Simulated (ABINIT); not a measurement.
Two runs on RbBH4 (F-43m).

It takes space group F-43m (No. 216, cubic). The conventional cell has a = 6.906 Å, b = 6.906 Å, c = 6.906 Å, α = 90.00°, β = 90.00°, γ = 90.00°. Nearest to Rb lie 12 H at 2.92 Å and 6 B at 3.45 Å. B has 4 H at 1.23 Å and 6 Rb at 3.45 Å nearest. H has 1 B at 1.23 Å and 6 H at 2.00 to 2.88 Å and 3 Rb at 2.92 Å nearest. Farther neighbours are not listed.

```
Rb B H
1.0
     0.00000    3.45324    3.45324
     3.45324    0.00000    3.45324
     3.45324    3.45324    0.00000
Rb B H
1 1 4
Direct
  0.00000 0.00000 0.00000
  0.50000 0.50000 0.50000
  0.60242 0.60242 0.60242
  0.19275 0.60242 0.60242
  0.60242 0.60242 0.19275
  0.60242 0.19275 0.60242
```

The cell and positions are those that the Materials Project relaxed with its own functionals (PBE, PBE+U or r2SCAN), kept fixed.

The first (ABINIT, G0W0 on PBEsol, norm-conserving files, 2×2×2 mesh, 41 bands, screening to 87.1 eV, Godby-Needs plasmon pole) moved the gap on the mesh from 5.91 eV to 8.58 eV.

Q: What gap does the second give (ABINIT, self-consistent COHSEX on PBEsol, norm-conserving files, 2×2×2 mesh, 41 bands, screening to 87.1 eV, static, carried to self-consistency)?

10.44 eV, that is +1.86 eV from the first. The static self-energy lacks the factor Z, and iterating it weakens the screening, so it overshoots.

The 2×2×2 mesh is coarse for this cell, which bears on the long-range parts of exchange and screening.

In the updated screening the q = 0 part is built from Kohn-Sham bands under a rigid shift, the other q from the quasiparticle levels.

Wall times in the study that this comes from, which may hold more runs than are used here (ABINIT, PBEsol, RbBH4, 6 atoms, cutoff 34 Ha), all on 4 MPI ranks of Arm Neoverse N1, shared host:

| run | k-mesh | bands | screening cutoff | frequencies | runs | wall time |
| --- | --- | --- | --- | --- | --- | --- |
| SCF | 6×6×6 | – | – | – | 1 | 28 s |
| states at fixed density | 2×2×2 | 45 | – | – | 1 | 14 s |
| screening | 2×2×2 | 41 | 3.2 Ha | plasmon pole | 1 | 5.5 s |
| G0W0 self-energy | 2×2×2 | 41 | 3.2 Ha | plasmon pole | 1 | 5.9 s |
| self-consistent COHSEX self-energy, one cycle | 2×2×2 | 41 | 3.2 Ha | – | 4 | 9.7 to 9.9 s each |
| screening, one cycle | 2×2×2 | 41 | 3.2 Ha | – | 6 | 4.5 to 5.1 s each |

Each time is that of one step. Some steps read the files of earlier runs, which need not all be listed here.

[Paths, hosts, dates, memory and timing lines, banners, echoed tables and standing remarks are left out of the program output.]

[Logs are printed without paths, hosts, clocks, repeated set-up lines and the standing remarks that a program may print on its own settings, such as how far it seeks lower states.]

[Runs of the session that timed out or met a known fault of the program may be left out.]

[Hosts, paths, dates, database ids (printed as entryN), source tags and the programs' standing remarks are cut or masked in the printed files.]

[G0W0 gaps are taken among the corrected bands and points alone; a level outside them can change the order at an edge.]

[Where the unnamed code stands beside ABINIT at settings called matched, ABINIT's density can come from a denser mesh and the files from another edition; pairs whose starting gaps differed by over 0.03 eV were left out, so agreement reads better than it is.]
